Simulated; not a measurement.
# HgS (Cinnabar, P3_221): phonons and vibrational spectra

Wanted: phonon frequencies of HgS (Cinnabar, P3_221) and what follows from them.

Main program and level: unnamed code; DFT PBEsol, scalar-relativistic, plane waves, PAW; PAW set soft_1.

Most raw output is cut from this account.

### Step 1. Starting point

The structure is trigonal, space group P3_221 (No. 154). The conventional cell has a = 4.145 Å, b = 4.145 Å, c = 9.496 Å, α = 90.00°, β = 90.00°, γ = 120.00°. Nearest to Hg lie 2 S at 2.37 Å. Nearest to S lie 2 Hg at 2.37 Å. Farther neighbours and most contacts between anions are not listed.

### Step 2. Relaxation

Harmonic phonons are second derivatives at a point where the forces vanish, and they are wanted at zero stress, so atoms and cell are relaxed first.

input.yaml reads:

```yaml
crystal:
  lattice:
    - [4.145, 0.0, 0.0]
    - [-2.0725, 3.5896752987, 0.0]
    - [0.0, 0.0, 9.496]
  atoms:
    - { symbol: Hg, position: [0.7198, 0.0, 0.6666666667] }
    - { symbol: Hg, position: [0.0, 0.7198, 0.3333333333] }
    - { symbol: Hg, position: [0.2802, 0.2802, 0.0] }
    - { symbol: S, position: [0.4889, 0.0, 0.1666666667] }
    - { symbol: S, position: [0.0, 0.4889, 0.8333333333] }
    - { symbol: S, position: [0.5111, 0.5111, 0.5] }
kpoints:
  mp_grid: { grid: [9, 9, 4] }
hamiltonian:
  xc: pbesol
  pseudopotentials: { kind: paw, paw: { folder: soft_1 }, xc_functional: pbe }
scf:
  occupations: { method: gaussian, width: 0.02 }
output:
  forces: true
  stress: true
  eigenvalues: true
relax:
  adjacent_minimum: "off"
  f_tol: 0.005
  max_steps: 80
  cell: { stress_tol: 0.05 }
```

Command:

```sh
> dft run input.yaml --threads 8 --pin off --max-ram 15360MiB --backend cpu --events-out ev --progress --plain --runs-dir out
```

It took 16 s on 8 threads of Arm Neoverse V2, shared host; peak memory 0.68 GiB; 2 min of CPU time.

Relaxation path:

```
step  energy less that of the first step (eV)  largest force component (eV/Å)  pressure (GPa)  volume (Å³)
   1                                   0.0000                          0.1673            0.47       141.29
   2                                  -0.0060                          0.0306            0.17       140.53
   3                                  -0.0071                          0.0179           -0.09       140.79
   4                                  -0.0080                          0.0112           -0.07       140.08
   5                                  -0.0083                          0.0011            0.00       139.68
  6*                                  -0.0079                          0.0011            0.00       139.68
```

Relaxation steps marked * repeat the geometry before them on a plane-wave basis chosen anew for their cell, so energy and pressure can jump there.

Forces are held to the 6 operations that the run works with; a distortion that breaks them can't arise in this run.

```
conventional cell, symmetrised  before  after  change
                         a (Å)   4.145  4.140  -0.1 %
                         b (Å)   4.145  4.140  -0.1 %
                         c (Å)   9.496  9.409  -0.9 %
              volume (Å³/atom)   23.55  23.28  -1.1 %
```

The atoms that moved most (Å, as changes of fractional coordinates times the final cell):

| atom | dx | dy | dz | length |
| --- | --- | --- | --- | --- |
| S5 | -0.022 | 0.038 | 0.000 | 0.044 |
| S6 | -0.022 | -0.038 | 0.000 | 0.044 |
| S4 | 0.044 | 0.000 | 0.000 | 0.044 |
| Hg1 | -0.038 | 0.000 | 0.000 | 0.038 |
| Hg3 | 0.019 | 0.033 | 0.000 | 0.038 |
| Hg2 | 0.019 | -0.033 | 0.000 | 0.038 |

This step gave:

| Quantity | Value |
| --- | --- |
| pressure | -0.004200 GPa |
| gap on the k-mesh | 1.235 eV |
| volume per atom | 23.28 Å³ |
| direct gap on mesh | 1.268 eV |

In this step the volume went from 23.55 to 23.28 Å³/atom.

### Step 3. Tight relaxation

Phonons need a cell at rest on their own settings, so the relaxation is repeated with tight tolerances on forces and stress on the k mesh and occupations of the first response run.

input.yaml, the sections that differ from step 2:

```yaml
crystal:
  lattice:
    - [4.1403257605, 0.0, 0.0]
    - [-2.0701628802, 3.5856272885, 0.0]
    - [0.0, 0.0, 9.4085209308]
  atoms:
    - { symbol: Hg, position: [0.7105960424, 0.0, 0.6666666667] }
    - { symbol: Hg, position: [0.0, 0.7105960424, 0.3333333333] }
    - { symbol: Hg, position: [0.2894039576, 0.2894039576, 0.0] }
    - { symbol: S, position: [0.499514326, 0.0, 0.1666666667] }
    - { symbol: S, position: [0.0, 0.499514326, 0.8333333333] }
    - { symbol: S, position: [0.500485674, 0.500485674, 0.5] }
scf:
  occupations: { method: fixed }
relax:
  adjacent_minimum: "off"
  f_tol: 0.001
  max_steps: 60
  cell: { stress_tol: 0.01 }
# kpoints, hamiltonian, output: as in step 2
```

Elapsed: 8.7 s, on 8 threads; peak memory 0.66 GiB; 66 s of CPU time.

Little changed from the start: no atom moved by 0.005 Å and no cell edge by 0.1 %.

This step gave:

```
pressure           : 7.11e-4 GPa
gap on the k-mesh  : 1.234 eV
direct gap on mesh : 1.267 eV
```

The largest force component left is 0.13 meV/Å and the pressure is 0.001 GPa, within the tolerances set. The cell now holds 23.28 Å³/atom.

### Step 4. Linear response at the zone centre

The zone centre is the only wavevector solved here; it holds the modes that light can see, as far as symmetry allows. The response to a homogeneous field gives the Born charges and the dielectric tensor.

input.yaml, the sections that differ from step 3:

```yaml
crystal:
  lattice:
    - [4.1400077631, 0.0, 0.0]
    - [-2.0700038815, 3.5853518947, 0.0]
    - [0.0, 0.0, 9.4092379948]
  atoms:
    - { symbol: Hg, position: [0.7105566484, 0.0, 0.6666666667] }
    - { symbol: Hg, position: [0.0, 0.7105566484, 0.3333333333] }
    - { symbol: Hg, position: [0.2894433516, 0.2894433516, 0.0] }
    - { symbol: S, position: [0.4994976753, 0.0, 0.1666666667] }
    - { symbol: S, position: [0.0, 0.4994976753, 0.8333333333] }
    - { symbol: S, position: [0.5005023247, 0.5005023247, 0.5] }
output:
  eigenvalues: true
phonons:
  method: dfpt
  dielectric: true
  rigid_motions: translations
# kpoints, hamiltonian, scf: as in step 3
# relax: removed
```

Elapsed: 2.7 min, on 8 threads; peak memory 3.9 GiB; 20 min of CPU time.

This step gave:

- sum-rule residual before enforcement: 4.84e-5 eV/Å²
- miss of the charge sum rule: 0.003693 e
- estimated error of the dielectric tensor: 0.03328
- estimated error of the Born charges: 0.02339 e
- point group: 32
- highest optical mode at the zone centre (no LO-TO term): 329.1 cm⁻¹
- lowest optical zone-centre mode: 31.28 cm⁻¹
- mean high-frequency dielectric constant: 9.228
- largest Born charge (third of the trace): 2.087 e
- mean static dielectric constant: 22.24
- top of the zone-centre spectrum with the field: 346.1 cm⁻¹

Without the LO-TO term. Patterns of degenerate modes are one choice out of their space. Modes at Γ, with each element's share of the kinetic energy:

```
mode  frequency (cm⁻¹)  symmetry  Hg %  S %
   1               0.0  acoustic    86   14
   2               0.0  acoustic    86   14
   3               0.0  acoustic    86   14
   4              31.3        A2    90   10
   5              41.5        A1    99    1
   6              42.0         E    97    3
   7              42.0         E    97    3
   8              82.6         E    88   12
   9              82.6         E    88   12
  10             104.2        A2     4   96
  11             105.0         E     6   94
  12             105.0         E     6   94
  13             247.3        A1     1   99
  14             270.9         E    10   90
  15             270.9         E    10   90
  16             326.3         E    13   87
  17             326.3         E    13   87
  18             329.1        A2    19   81
```

Displacements in mode 4 (31.3 cm⁻¹), the largest set to 1:
```
Hg1  0.00  1.00 -0.12
Hg2 -0.87 -0.50 -0.12
Hg3  0.87 -0.50 -0.12
S4   0.00 -0.41  0.72
S5   0.36  0.21  0.72
S6  -0.36  0.21  0.72
```

Displacements in mode 7 (42.0 cm⁻¹), the largest set to 1:
```
Hg1  0.97 -0.35  0.13
Hg2 -0.72 -0.58 -0.35
Hg3 -0.07  1.00  0.21
S4  -0.51 -0.08  0.05
S5  -0.23 -0.05 -0.14
S6  -0.34 -0.32  0.08
```

Optical modes at the zone centre, without and with the macroscopic field of the longitudinal modes; each column is sorted by frequency, so a row need not hold one and the same mode. Modes with and without the field, by row:

```
rank among optical modes  no field (cm⁻¹)  q along (1, 0, 0) (cm⁻¹)  q along (0, 0, 1) (cm⁻¹)
                       1             31.3                      31.3                      37.7
                       2             41.5                      41.5                      41.5
                       3               42                        42                        42
                       4               42                      42.5                        42
                       5             82.6                      82.6                      82.6
                       6             82.6                        86                      82.6
                       7            104.2                     104.2                       105
                       8              105                       105                       105
                       9              105                     141.9                     135.8
                      10            247.3                     247.3                     247.3
                      11            270.9                     270.9                     270.9
                      12            270.9                     277.6                     270.9
                      13            326.3                     326.3                     326.3
                      14            326.3                     329.1                     326.3
                      15            329.1                     333.5                     346.1
```

Born charge (rows field, columns displacement) (e), principal values of the symmetric part by kind of site:

| atom | atoms with these values | low | middle | high | mean |
| --- | --- | --- | --- | --- | --- |
| Hg1 | 3 | 1.56 | 2.19 | 2.51 | 2.09 |
| S4 | 3 | -2.56 | -2.09 | -1.61 | -2.09 |

In full for S4:

```
-1.61  0.00  0.00
 0.00 -2.35 -0.21
 0.00 -0.25 -2.30
```

High-frequency dielectric tensor:

```
 8.58  0.00  0.00
 0.00  8.58  0.00
 0.00  0.00 10.53
```

Static dielectric tensor (ions relaxed, fixed cell):

```
19.00  0.00  0.00
 0.00 19.00  0.00
 0.00  0.00 28.72
```

Transverse modes. Lines of the infrared spectrum (strongest = 100):

```csv
position (cm⁻¹),lines merged,relative intensity
31,1,6.1
42,2,1.0
83,1,23
104,1,57
105,1,100
247,1,0.0
271,1,41
326,1,44
329,1,74
```

Before it was imposed, the acoustic sum rule was missed by 4.8e-5 eV/Å² and the charge sum rule by 0.0037 e. Small misses are needed for a sound result but don't prove that mesh and cutoff are converged. The lowest optical mode is real, 31.3 cm⁻¹.

### Step 5. Outcome

```yaml
space_group_after_relaxation_within_0p01_a: P3_221
volume_per_atom: 23.3 Å³
gap_on_the_k_mesh: 1.23 eV
highest_optical_mode_at_the_zone_centre_no_lo_to_term: 329 cm⁻¹
top_of_the_zone_centre_spectrum_with_the_field: 346 cm⁻¹
lowest_optical_zone_centre_mode: 31.3 cm⁻¹
mean_high_frequency_dielectric_constant: 9.23
mean_static_dielectric_constant: 22.2
largest_born_charge_third_of_the_trace: 2.09 e
imaginary_modes_at_gamma_the_only_wavevector_solved: none
```

The structure is stable against zone-centre distortions, since no mode there is imaginary; other wavevectors were not solved, so zone-boundary instabilities are untested. Without the field, the optical modes at Γ span 31 to 329 cm⁻¹. No dispersion was computed. The highest mode in this list at Γ, 329.1 cm⁻¹, is mostly motion of S (81 % of the kinetic energy). With the macroscopic field of the longitudinal modes the top of the zone-centre spectrum lies at 346 cm⁻¹, against 329 cm⁻¹ without it. Lattice motion raises the mean dielectric constant from 9.228 to 22.24. The strongest infrared line is at 105 cm⁻¹. Spin-orbit coupling is left out, which can matter for the heavy elements here. The PAW files were made for PBE and serve the other functionals too. These are harmonic frequencies at zero temperature: anharmonic shifts, linewidths and thermal expansion are left out.

[Logs are printed without paths, hosts, clocks, repeated set-up lines and the standing remarks that a program may print on its own settings, such as how far it seeks lower states.]

[Hosts, paths, dates, database ids (printed as entryN), source tags and the programs' standing remarks are cut or masked in the printed files.]
